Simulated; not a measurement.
# I_P (−1) in a 54-atom cell of BP (F-43m)

Aim: the structure, spin and electronic states of I_P in BP (F-43m) with charge −1. The model is a cell of 54 host atoms with 1 P taken out and 1 I put in.

Calculated with an electronic-structure code; plane-wave PAW DFT, r2SCAN; relaxation and single points of a defect supercell at fixed charge in a uniform background.

### 1. The structure

The cell holds 54 atoms: 27 B, 26 P and 1 I. Its edges and angles: a = 9.623 Å, b = 9.623 Å, c = 9.623 Å, α = 60.0°, β = 60.0°, γ = 60.0°. It derives from BP (space group F-43m). Nearest the centre at fractional (0.250, 0.583, 0.583): I10 at 0.00 Å, B35 at 1.96 Å, B29 at 1.96 Å, B17 at 1.96 Å, B33 at 1.96 Å, P28 at 3.21 Å, P14 at 3.21 Å, P6 at 3.21 Å. The cell carries charge −1.

Known beforehand: the electronic dielectric constant, 9.31, and the static one, 9.42, computed on the host (DFPT, PBEsol, on the r2SCAN cell), and a cell off the functional's own equilibrium shifts the ionic part.

The cell's shortest repeat is 9.6 Å.

Spin is on, and the cell's moment is fixed at 1 μB.

### 2. Relaxing the atoms, r2SCAN

Random displacements of about 0.05 Å break the site symmetry at the start, so that the relaxation can reach a distorted minimum if there is one. Forces are taken on a 2×2×2 shifted mesh. The cell holds 1 electron more than the neutral one, with a uniform background that keeps it neutral on the whole. The electron count is odd, so at least one spin is unpaired; this run locks the moment at 1 μB.

Input file qm1_M1.relax/input.yaml:

```yaml
crystal:
  lattice:
    - [0.0, 6.80455623, 6.80455623]
    - [6.80455623, 0.0, 6.80455623]
    - [6.80455623, 6.80455623, 0.0]
  atoms:
    - { symbol: B, position: [0.0, 0.0, 0.0] }
    - { symbol: P, position: [0.25, 0.25, 0.25] }
    - { symbol: B, position: [0.0, 0.0, 0.33333333] }
    - { symbol: P, position: [0.25, 0.25, 0.58333333] }
    - { symbol: B, position: [0.0, 0.0, 0.66666667] }
    - { symbol: P, position: [0.25, 0.25, 0.91666667] }
    - { symbol: B, position: [0.0, 0.33333333, 0.0] }
    - { symbol: P, position: [0.25, 0.58333333, 0.25] }
    - { symbol: B, position: [0.0, 0.33333333, 0.33333333] }
    - { symbol: I, position: [0.25, 0.58333333, 0.58333333] }
    - { symbol: B, position: [0.0, 0.33333333, 0.66666667] }
    - { symbol: P, position: [0.25, 0.58333333, 0.91666667] }
    - { symbol: B, position: [0.0, 0.66666667, 0.0] }
    - { symbol: P, position: [0.25, 0.91666667, 0.25] }
    - { symbol: B, position: [0.0, 0.66666667, 0.33333333] }
    - { symbol: P, position: [0.25, 0.91666667, 0.58333333] }
    - { symbol: B, position: [0.0, 0.66666667, 0.66666667] }
    - { symbol: P, position: [0.25, 0.91666667, 0.91666667] }
    - { symbol: B, position: [0.33333333, 0.0, 0.0] }
    - { symbol: P, position: [0.58333333, 0.25, 0.25] }
    - { symbol: B, position: [0.33333333, 0.0, 0.33333333] }
    - { symbol: P, position: [0.58333333, 0.25, 0.58333333] }
    - { symbol: B, position: [0.33333333, 0.0, 0.66666667] }
    - { symbol: P, position: [0.58333333, 0.25, 0.91666667] }
    - { symbol: B, position: [0.33333333, 0.33333333, 0.0] }
    - { symbol: P, position: [0.58333333, 0.58333333, 0.25] }
    - { symbol: B, position: [0.33333333, 0.33333333, 0.33333333] }
    - { symbol: P, position: [0.58333333, 0.58333333, 0.58333333] }
    - { symbol: B, position: [0.33333333, 0.33333333, 0.66666667] }
    - { symbol: P, position: [0.58333333, 0.58333333, 0.91666667] }
    - { symbol: B, position: [0.33333333, 0.66666667, 0.0] }
    - { symbol: P, position: [0.58333333, 0.91666667, 0.25] }
    - { symbol: B, position: [0.33333333, 0.66666667, 0.33333333] }
    - { symbol: P, position: [0.58333333, 0.91666667, 0.58333333] }
    - { symbol: B, position: [0.33333333, 0.66666667, 0.66666667] }
    - { symbol: P, position: [0.58333333, 0.91666667, 0.91666667] }
    - { symbol: B, position: [0.66666667, 0.0, 0.0] }
    - { symbol: P, position: [0.91666667, 0.25, 0.25] }
    - { symbol: B, position: [0.66666667, 0.0, 0.33333333] }
    - { symbol: P, position: [0.91666667, 0.25, 0.58333333] }
    - { symbol: B, position: [0.66666667, 0.0, 0.66666667] }
    - { symbol: P, position: [0.91666667, 0.25, 0.91666667] }
    - { symbol: B, position: [0.66666667, 0.33333333, 0.0] }
    - { symbol: P, position: [0.91666667, 0.58333333, 0.25] }
    - { symbol: B, position: [0.66666667, 0.33333333, 0.33333333] }
    - { symbol: P, position: [0.91666667, 0.58333333, 0.58333333] }
    - { symbol: B, position: [0.66666667, 0.33333333, 0.66666667] }
    - { symbol: P, position: [0.91666667, 0.58333333, 0.91666667] }
    - { symbol: B, position: [0.66666667, 0.66666667, 0.0] }
    - { symbol: P, position: [0.91666667, 0.91666667, 0.25] }
    - { symbol: B, position: [0.66666667, 0.66666667, 0.33333333] }
    - { symbol: P, position: [0.91666667, 0.91666667, 0.58333333] }
    - { symbol: B, position: [0.66666667, 0.66666667, 0.66666667] }
    - { symbol: P, position: [0.91666667, 0.91666667, 0.91666667] }
  host:
    repeats: [3, 3, 3]
    atoms:
      - { symbol: B, position: [0.0, 0.0, 0.0] }
      - { symbol: P, position: [0.75, 0.75, 0.75] }
total_charge: -1
basis:
  ecutwfc: 500
  xc_grid: 2
hamiltonian:
  xc: r2scan
  pseudopotentials: { kind: paw, paw: { folder: soft_1 } }
kpoints:
  mp_grid: { grid: [2, 2, 2], shift: [0.5, 0.5, 0.5] }
magnetization:
  spin_polarized: true
  initial_magnetization: 1
  spin_locking: { lock_magnetization: hard }
scf:
  occupations: { method: fixed }
  max_iter: 100
output:
  forces: true
  charged_corrections:
    epsilon: 9.31
    static_epsilon: 9.42
    defect_position: [0.25, 0.583333, 0.583333]
relax:
  f_tol: 0.02
  max_steps: 80
  random_displacement: { amplitude: 0.05, seed: 5879 }
checkpoint:
  write: "../qm1_M1.relax.run"
  compress: false
  write_wavefunctions: true
  write_every: 100000
```

On the command line:

```bash
$ dft run input.yaml --threads 4 --pin off --max-ram 7536MiB --backend cpu --events-out ev --progress --plain --runs-dir out
```

Numbers of over 12 decimals in the logs are rounded to 6 here.

The program printed:

```text
[... repeated set-up lines and file paths are left out, and long positions are rounded to six places ...]
Warning: This run holds its total moment fixed (magnetization.spin_locking.lock_magnetization: hard) and mixes its density by anderson or broyden (scf.mixing.algorithm, typed or taken by auto). [...]
Engine: dft, aarch64-unknown-linux-gnu
Pseudopotentials: kind: paw
Pseudopotential: B, paw, valence charge 3, recommended cutoff 500 eV (meta_gga), soft_1/B.paw
Pseudopotential: P, paw, valence charge 5, recommended cutoff 500 eV (meta_gga), soft_1/P.paw
Pseudopotential: I, paw, valence charge 17, recommended cutoff 500 eV (meta_gga), soft_1/I.paw
Functional definition: r2SCAN
  parameter k0 = 0.174
  parameter k1 = 0.065
  parameter a1 = 4.9479
  exchange = r2scan_x(k0 = k0, k1 = k1, a1 = a1)
  correlation = r2scan_c
Crystal: 54 atoms, lattice volume = 630.129 Å³
Basis set: ecut = 500 eV, 16049 PW (Γ), exchange–correlation on 144×144×144 points (8 copies of the dense FFT grid, shifted against one another)
Bands: 169, of which v1, the nominal top of the filled ones, is band 115 counted from 1 (114 counted from 0)
Symmetry: 1 space group operations
k-points: 4 of 8 (time reversal used)
Non-local potential: B, projectors of the file, l = 0: 2, l = 1: 2, l = 2: 1
Non-local potential: P, projectors of the file, l = 0: 2, l = 1: 2, l = 2: 1
Non-local potential: I, projectors of the file, l = 0: 2, l = 1: 2, l = 2: 2, l = 3: 1
PAW form: soft (Blöchl's): semilocal exchange-correlation on the pseudo side does not see the compensation charge
PAW frozen core: B, regenerated for the run's functional (the file was generated under x = pbe(κ = 0.804, μ = 0.219515), c = pbe(β = 0.066725))
PAW frozen core: P, regenerated for the run's functional (the file was generated under x = pbe(κ = 0.804, μ = 0.219515), c = pbe(β = 0.066725))
PAW frozen core: I, regenerated for the run's functional (the file was generated under x = pbe(κ = 0.804, μ = 0.219515), c = pbe(β = 0.066725))
PAW one-centre angular grid: B, 302 points (default); XC on 223 of its mesh's 2233 points in the sphere
PAW one-centre angular grid: P, 302 points (default); XC on 160 Gauss nodes
PAW one-centre angular grid: I, 590 points (default); XC on 160 Gauss nodes
Initial density: superposition of atomic densities (chi_scale 0.1, normalization cell, long waves kept (reshape's long-wave potential 0.26 eV rms))
Starting moments: Σ|m| = 1 μB on 54 of 54 sites
Initial wavefunctions: pseudopotential atomic-orbital guess
Functional: x = r2scan, c = r2scan; τ floored in thin density (d = 2e-4 eV/Å³)
SCF iter   1: F=—  HF=-31516.392147 eV  |F-HF|=—  |Δ(HF+E_count)|=         —  Δρ=4.50e-2 (↑4.47e-2 ↓4.50e-2)  dr2=8.40e1  dr2_τ=1.50e0  dr2_m=1.75e-3  M=1.000 μB ∫|m|=1.000 μB  β_m=1.20  ethr=3.10e-3  ⟨swp⟩=5.8  Hψ=4789  notcnv=0  defer=406
preconditioner: auto → Resta (q_TF=auto, 2.305 Å⁻¹)  ε∞=4.5  [insulator: Δε(μ)=0.055 eV  Ē_g=11.777 eV  n_scr=136 (ndim 8)  ℏωp=21.9 eV  f_vac=0.000  ε∞_Penn≈4.5]
spin=Collinear: Resta preconditioning applied to the charge; magnetization (m = ρ↑ − ρ↓) channel mixes plain (no charge-response kernel on spin).
SCF iter   2: F=—  HF=-31503.983517 eV  |F-HF|=—  |Δ(HF+E_count)|=    1.24e1  Δρ=3.08e-2 (↑3.07e-2 ↓3.08e-2)  dr2=3.59e1  dr2_τ=4.69e-2  dr2_m=3.50e-4  M=1.000 μB ∫|m|=1.007 μB  β_m=1.20  ethr=3.10e-3  ⟨swp⟩=3.2  Hψ=2439  notcnv=0  defer=409  κ⁻¹=1.0e0(r=1)
SCF iter   3: F=—  HF=-31496.964186 eV  |F-HF|=—  |Δ(HF+E_count)|=    7.02e0  Δρ=1.05e-2 (↑1.05e-2 ↓1.02e-2)  dr2=3.00e0  dr2_τ=1.07e-2  dr2_m=6.42e-3  M=1.000 μB ∫|m|=1.034 μB  β_m=1.20  ethr=3.10e-3  ⟨swp⟩=6.0  Hψ=2863  notcnv=0  defer=407  κ⁻¹=3.7e-2(r=2)
SCF iter   4: F=—  HF=-31496.833401 eV  |F-HF|=—  |Δ(HF+E_count)|=   1.31e-1  Δρ=7.21e-3 (↑7.21e-3 ↓7.14e-3)  dr2=1.42e0  dr2_τ=4.23e-3  dr2_m=4.58e-4  M=1.000 μB ∫|m|=1.036 μB  β_m=1.20  ethr=1.31e-3  ⟨swp⟩=2.6  Hψ=1467  notcnv=0  defer=418  κ⁻¹=7.8e-3(r=3)
SCF iter   5: F=—  HF=-31496.785182 eV  |F-HF|=—  |Δ(HF+E_count)|=   4.82e-2  Δρ=1.83e-3 (↑1.80e-3 ↓1.83e-3)  dr2=1.06e-1  dr2_τ=3.94e-4  dr2_m=1.04e-3  M=1.000 μB ∫|m|=1.095 μB  β_m=1.20  ethr=6.19e-4  ⟨swp⟩=4.0  Hψ=1958  notcnv=0  defer=419  κ⁻¹=3.0e-4(r=4)
SCF iter   6: F=—  HF=-31496.796459 eV  |F-HF|=—  |Δ(HF+E_count)|=   1.13e-2  Δρ=1.04e-3 (↑1.03e-3 ↓1.04e-3)  dr2=3.02e-2  dr2_τ=1.31e-4  dr2_m=7.96e-5  M=1.000 μB ∫|m|=1.054 μB  β_m=1.20  ethr=4.63e-5  ⟨swp⟩=4.5  Hψ=1913  notcnv=0  defer=420  κ⁻¹=1.7e-4(r=5)
SCF iter   7: F=—  HF=-31496.797807 eV  |F-HF|=—  |Δ(HF+E_count)|=   1.35e-3  Δρ=3.92e-4 (↑3.64e-4 ↓3.92e-4)  dr2=2.50e-3  dr2_τ=4.23e-5  dr2_m=6.57e-5  M=1.000 μB ∫|m|=1.046 μB  β_m=1.20  ethr=1.32e-5  ⟨swp⟩=4.0  Hψ=1898  notcnv=0  defer=420  κ⁻¹=4.3e-5(r=6)
SCF iter   8: F=—  HF=-31496.798589 eV  |F-HF|=—  |Δ(HF+E_count)|=   7.82e-4  Δρ=2.11e-4 (↑2.11e-4 ↓2.10e-4)  dr2=7.60e-4  dr2_τ=1.11e-5  dr2_m=5.03e-6  M=1.000 μB ∫|m|=1.053 μB  β_m=1.20  ethr=1.09e-6  ⟨swp⟩=3.2  Hψ=2265  notcnv=0  defer=420  κ⁻¹=6.3e-6(r=7)
SCF iter   9: F=—  HF=-31496.798825 eV  |F-HF|=—  |Δ(HF+E_count)|=   2.36e-4  Δρ=9.56e-5 (↑9.36e-5 ↓9.56e-5)  dr2=1.19e-4  dr2_τ=1.87e-6  dr2_m=2.58e-6  M=1.000 μB ∫|m|=1.054 μB  β_m=1.20  ethr=3.32e-7  ⟨swp⟩=2.9  Hψ=1857  notcnv=0  defer=420  κ⁻¹=2.2e-6(r=8)
SCF iter  10: F=—  HF=-31496.798924 eV  |F-HF|=—  |Δ(HF+E_count)|=   9.89e-5  Δρ=3.20e-5 (↑3.19e-5 ↓3.20e-5)  dr2=1.94e-5  dr2_τ=1.06e-7  dr2_m=5.23e-7  M=1.000 μB ∫|m|=1.053 μB  β_m=1.20  ethr=5.20e-8  ⟨swp⟩=2.9  Hψ=1855  notcnv=0  defer=420  κ⁻¹=3.1e-7(r=8)
SCF iter  11: F=—  HF=-31496.798931 eV  |F-HF|=—  |Δ(HF+E_count)|=   6.48e-6  Δρ=1.91e-5 (↑1.91e-5 ↓1.90e-5)  dr2=7.34e-6  dr2_τ=2.91e-8  dr2_m=6.99e-8  M=1.000 μB ∫|m|=1.053 μB  β_m=1.20  ethr=4.37e-9  ⟨swp⟩=5.5  Hψ=4104  notcnv=0  κ⁻¹=1.6e-6(r=8)
SCF iter  12: F=—  HF=-31496.798932 eV  |F-HF|=—  |Δ(HF+E_count)|=   1.22e-6  Δρ=6.95e-6 (↑6.23e-6 ↓6.95e-6)  dr2=6.19e-7  dr2_τ=5.01e-9  dr2_m=6.02e-8  M=1.000 μB ∫|m|=1.053 μB  β_m=1.20  ethr=3.21e-9  ⟨swp⟩=5.2  Hψ=4066  notcnv=0  κ⁻¹=5.3e-7(r=8)
SCF iter  13: F=-31496.798932 eV  HF=-31496.798932 eV  |F-HF|=8.88e-8  |Δ(HF+E_count)|=   5.61e-8  Δρ=2.78e-6 (↑2.78e-6 ↓2.77e-6)  dr2=1.75e-7  dr2_τ=1.11e-9  dr2_m=7.64e-9  M=1.000 μB ∫|m|=1.053 μB  ethr=2.70e-10  ⟨swp⟩=4.2  Hψ=3188  notcnv=0
SCF 1 converged in 13 iterations: F = -31496.798932 eV  dr2 = 1.75e-7
  greatest PAW one-centre occupation: 0.999 electrons in one spin orbital (limit 2), on the I atom at site 9 (counted from 0), in its partial waves of l = 2
[...]
SCF iter   3: F=—  HF=-31500.798760 eV  |F-HF|=—  |Δ(HF+E_count)|=   4.31e-5  Δρ=3.78e-5 (↑3.63e-5 ↓3.78e-5)  dr2=2.87e-5  dr2_τ=6.07e-8  dr2_m=2.10e-7  M=1.000 μB ∫|m|=1.110 μB  β_m=1.20  ethr=8.30e-8  ⟨swp⟩=2.0  Hψ=1888  notcnv=0  defer=419  κ⁻¹=1.5e-1(r=2)
SCF iter   4: F=—  HF=-31500.798556 eV  |F-HF|=—  |Δ(HF+E_count)|=   2.04e-4  Δρ=1.81e-5 (↑1.77e-5 ↓1.81e-5)  dr2=6.03e-6  dr2_τ=1.42e-8  dr2_m=4.29e-8  M=1.000 μB ∫|m|=1.110 μB  β_m=1.20  ethr=1.25e-8  ⟨swp⟩=2.5  Hψ=1893  notcnv=0  defer=416  κ⁻¹=1.3e-2(r=3)
SCF iter   5: F=—  HF=-31500.798556 eV  |F-HF|=—  |Δ(HF+E_count)|=   4.34e-7  Δρ=7.03e-6 (↑6.32e-6 ↓7.03e-6)  dr2=6.26e-7  dr2_τ=2.94e-9  dr2_m=2.47e-8  M=1.000 μB ∫|m|=1.110 μB  β_m=1.20  ethr=2.63e-9  ⟨swp⟩=2.5  Hψ=1852  notcnv=0  defer=416  κ⁻¹=1.9e-3(r=4)
SCF iter   6: F=—  HF=-31500.798556 eV  |F-HF|=—  |Δ(HF+E_count)|=   2.80e-7  Δρ=3.44e-6 (↑3.34e-6 ↓3.44e-6)  dr2=1.89e-7  dr2_τ=5.19e-10  dr2_m=4.53e-9  M=1.000 μB ∫|m|=1.110 μB  β_m=1.20  ethr=2.73e-10  ⟨swp⟩=2.6  Hψ=1853  notcnv=0  defer=416  κ⁻¹=6.0e-4(r=5)
SCF iter   7: F=—  HF=-31500.798556 eV  |F-HF|=—  |Δ(HF+E_count)|=   6.53e-8  Δρ=1.33e-6 (↑1.33e-6 ↓1.21e-6)  dr2=2.71e-8  dr2_τ=1.55e-10  dr2_m=1.36e-9  M=1.000 μB ∫|m|=1.110 μB  β_m=1.20  ethr=4.37e-11  ⟨swp⟩=5.4  Hψ=4135  notcnv=0  κ⁻¹=8.0e-5(r=6)
SCF iter   8: F=-31500.798556 eV  HF=-31500.798556 eV  |F-HF|=3.07e-9  |Δ(HF+E_count)|=   1.73e-8  Δρ=6.55e-7 (↑6.55e-7 ↓5.82e-7)  dr2=7.48e-9  dr2_τ=3.47e-11  dr2_m=1.34e-10  M=1.000 μB ∫|m|=1.110 μB  ethr=1.18e-11  ⟨swp⟩=4.1  Hψ=3229  notcnv=0
SCF 12 converged in 8 iterations: F = -31500.798556 eV  dr2 = 7.48e-9
relax step  12: F+E_penalty+E_count = -31500.79855644 eV  Δ(F+E_penalty+E_count) = -2.238e-4 eV  max|allowed force component| = 1.297e-2 eV/Å  Δτ_max = 0.0051 Å  (8 SCF iters, accepted)
NSCF: frozen V_eff on 4 k-points
the band table was solved once a step of the walk had ended and its energy, with any forces and stress, was formed, with the checks that follow a solve (8053 applications of the Hamiltonian). They found nothing against the state; [...]
iter 1 solved again at ethr=3.27e-12 eV; its pass at ethr=3.10e-3 eV (dr2=7.49e-9 eV) is discarded
SCF iter   1: F=—  HF=-31500.798556 eV  |F-HF|=—  |Δ(HF+E_count)|=         —  Δρ=6.55e-7 (↑6.55e-7 ↓5.82e-7)  dr2=7.49e-9  dr2_τ=3.47e-11  dr2_m=1.35e-10  M=1.000 μB ∫|m|=1.110 μB  β_m=1.20  ethr=3.27e-12  ⟨swp⟩=1.0  Hψ=3776  notcnv=0
SCF iter   2: F=-31500.798556 eV  HF=-31500.798556 eV  |F-HF|=1.97e-9  |Δ(HF+E_count)|=   2.17e-9  Δρ=4.80e-7 (↑4.80e-7 ↓4.58e-7)  dr2=4.33e-9  dr2_τ=1.46e-11  dr2_m=1.21e-11  M=1.000 μB ∫|m|=1.110 μB  ethr=3.27e-12  ⟨swp⟩=3.0  Hψ=3068  notcnv=0
SCF 13 converged in 2 iterations: F = -31500.798556 eV  dr2 = 4.33e-9
NSCF: frozen V_eff on 4 k-points
the band table was solved once a step of the walk had ended and its energy, with any forces and stress, was formed, with the checks that follow a solve (5002 applications of the Hamiltonian). They found nothing against the state; [...]
SCF converged after 2 iterations
Stability not checked: this state was not tested for a lower state beside it, because the mixer in use, unlike msr1, does not test its closes by its own steps (another_mixer; see scf.mixing.algorithm and scf.lower_state_search)
Magnetization: 1.0000 μB (115.0000 up, 114.0000 down)
Absolute magnetization: 1.1132 μB (∫|ρ↑−ρ↓|, with the PAW one-centre terms)
Spin contamination: 0.0080 ħ² per cell (⟨S²⟩ above its minimum at these occupations)
Per-site moments (μB) at R_I (Å): [(0.00176116, 0.808360), (0.00150077, 0.810653), (0.0027317, 0.809840), [... 51 left out ...]
Free energy (F): -31500.798556 eV
Harris-Foulkes:  -31500.798556 eV  (|F-HF|=1.97e-9)
Internal energy: -31500.798556 eV  (E = F + TS)
E sigma→0 (E₀):  -31500.798556 eV
Fermi energy:    11.272105 (↑ 11.283349, ↓ 11.069002) eV
--- Per-component energies (eV) ---
  E_band       = 214.263309
  E_kinetic    = 3387.020284
  E_local      = -3959.506917  (includes V_loc(G=0)·N_el)
  E_nonlocal   = 1138.181213
  E_hartree    = 1569.498100
  E_xc         = -2791.872975
  E_vxc        = -3022.583197  (∫ρ·V_xc dr)
  E_paw        = -21670.530228  (= ΣΔE_a)
  E_vpaw       = -606.544855  (= ΣTr[D̂ρ^β])
  E_aug_tail   = -0.000671  (compensation charges beyond the density's cutoff)
  E_vtau       = 138.700899  (kinetic-family band-sum trace: ∫τ·v_τ [+ j·A + Jᵃ·Aᵃ] dr)
  E_ewald      = -9170.800614
  E_core_change = -2.786748  (= ΣΔE_core)
  E_smearing   = -0.000000  (= −TS)
  E_closure    = 0.000000  (closes the sum)
  E_deformation_potential = -16.591041  (in the stress; not in F)
  Σ components = -31500.798556   (vs F -31500.798556, Δ=0.00e0)
--- Forces (eV/Å), atoms counted from 1 ---
  atom   1  B      0.00062992     0.00608997     0.00777150
  atom   2  P     -0.00162404    -0.00884076    -0.00165762
  [... 5 atoms left out ...]
  atom   8  P     -0.00702281    -0.00215748    -0.00833689
  [... 1 atom left out ...]
  atom  10  I      0.00768860    -0.00614358     0.00197359
  [... 3 atoms left out ...]
  atom  14  P     -0.00605911    -0.00449743    -0.00272119
  [... 1 atom left out ...]
  atom  16  P     -0.01007109     0.00086413    -0.00224875
  atom  17  B      0.00459352     0.00572093     0.00827211
  [... 4 atoms left out ...]
  atom  22  P     -0.01165455    -0.00661341    -0.01113911
  [... 3 atoms left out ...]
  atom  26  P     -0.01001879    -0.00560828    -0.00655089
  [... 2 atoms left out ...]
  atom  29  B      0.00132880     0.01298325    -0.00070828
  [... 3 atoms left out ...]
  atom  33  B      0.00649751     0.00241099     0.00574716
  [... 1 atom left out ...]
  atom  35  B      0.00066790    -0.00200398    -0.00012187
  [... 19 atoms left out ...]
  max |Σ_I F_I| component: 5.05e-3 eV/Å
--- Charged-cell corrections in eV (Makov–Payne, q = -1.000 e, ε = 9.420) ---
  F (periodic)     = -31500.798556  (uncorrected; the corrections below are reported, never added to it)
  E_corr1          = +0.257494  (monopole, q²α_M/2εL)
  F Makov-Payne    = -31500.541062  (F + E_corr1; no measured alignment; for a localised charge, not one spread in a band: unchecked)
  no potential alignment in this run, which stands beside a crystal: run the host's input off dft write-host-input, and read the two finished runs by dft place-levels (neither reads a slab, a wire or a sheet, whose cell leaves a vacuum)
--- Band table (eV; the first three rows and the last of 8) ---
  k-point 0 ↑: bands = ["-38.3279", "-38.3278", "-38.2413", "-38.2411", [... 161 left out ...] "16.0664", "16.0665", "16.9639", "16.9641"]
  k-point 1 ↑: bands = ["-38.3279", "-38.3278", "-38.2413", "-38.2411", [... 161 left out ...] "15.9628", "16.0494", "16.1370", "16.1772"]
  [... further k-points left out ...]
--- Relaxed structure (12 steps of the walk, 10 accepted, 0 SCFs on fresh bases) ---
  F+E_penalty+E_count = -31500.79855644 eV   max|allowed force component| = 1.297e-2 eV/Å
  atoms:
    - { symbol: B, position: [-0.001003, 0.000596, 0.000817] }
    - { symbol: P, position: [0.249550, 0.250421, 0.250641] }
    [... 5 atoms left out ...]
    - { symbol: P, position: [0.249757, 0.584216, 0.245958] }
    [... 1 atom left out ...]
    - { symbol: I, position: [0.243527, 0.577946, 0.578151] }
    [... 3 atoms left out ...]
    - { symbol: P, position: [0.249301, 0.921236, 0.246666] }
    [... 1 atom left out ...]
    - { symbol: P, position: [0.249460, 0.919323, 0.584144] }
    - { symbol: B, position: [-0.040454, 0.681196, 0.681436] }
    [... 4 atoms left out ...]
    - { symbol: P, position: [0.586797, 0.246502, 0.583944] }
    [... 3 atoms left out ...]
    - { symbol: P, position: [0.586808, 0.583740, 0.246670] }
    [... 2 atoms left out ...]
    - { symbol: B, position: [0.346685, 0.294252, 0.681296] }
    [... 3 atoms left out ...]
    - { symbol: B, position: [0.346772, 0.681146, 0.294268] }
    [... 1 atom left out ...]
    - { symbol: B, position: [0.347901, 0.682358, 0.682570] }
    [... 19 atoms left out ...]
```

Wall time 15 min (4 threads of Arm Neoverse V1, shared host); peak memory 3.7 GiB; 60 min of CPU time.

Relaxation path:

| step | energy less that of the first step (eV) | largest force component (eV/Å) |
| --- | --- | --- |
| 1 | 0.0000 | 3.9172 |
| 2 | -3.1165 | 1.5108 |
| 3 | -3.8977 | 0.9840 |
| 4 | -3.9494 | 0.3830 |
| 5 | -3.9588 | 0.5066 |
| 6 | -3.9692 | 0.1950 |
| 7 | -3.9593 | 0.4360 |
| 8 | -3.9829 | 0.2591 |
| 9 | -3.9739 | 0.3483 |
| 10 | -3.9974 | 0.0929 |
| 11 | -3.9994 | 0.0435 |
| 12 | -3.9996 | 0.0130 |

Relaxation steps 7, 9 were tried and not accepted.

The atoms that moved most (Å, from the sites as typed, ahead of the random displacement, the mean shift of all atoms taken out):

| atom | dx | dy | dz | length |
| --- | --- | --- | --- | --- |
| B35 | 0.209 | 0.209 | 0.209 | 0.362 |
| B17 | 0.193 | -0.173 | -0.173 | 0.312 |
| B33 | -0.173 | -0.173 | 0.193 | 0.312 |
| B29 | -0.172 | 0.192 | -0.172 | 0.310 |
| I10 | -0.078 | -0.078 | -0.078 | 0.135 |
| P46 | 0.008 | -0.027 | -0.027 | 0.040 |
| P8 | -0.027 | -0.027 | 0.007 | 0.039 |
| P48 | 0.030 | 0.003 | -0.026 | 0.039 |

The largest force component ends at 0.0130 eV/Å, within the tolerance of 0.02 eV/Å. The energy fell by 4.00 eV, counted from the randomly displaced start.

Neighbours of I10 at the end:

| atom | distance (Å) |
| --- | --- |
| B29 | 2.234 |
| B33 | 2.235 |
| B17 | 2.236 |
| B35 | 2.461 |
| P4 | 3.137 |
| P8 | 3.138 |
| P46 | 3.138 |
| P22 | 3.249 |
| P6 | 3.249 |
| P26 | 3.250 |
| P14 | 3.250 |
| P52 | 3.250 |
| P48 | 3.250 |

(Continued in part 2 of 2.)

[Logs are printed without paths, hosts, clocks, repeated set-up lines and the standing remarks that a program may print on its own settings, such as how far it seeks lower states.]

[Hosts, paths, dates, database ids (printed as entryN), source tags and the programs' standing remarks are cut or masked in the printed files.]

[A defect's name tells the site on which it was built; relaxed atoms can leave that site.]

[For some hosts the program warned that the k-mesh of the response run may be too coarse for force constants and the static dielectric constant; such warnings are not shown here.]
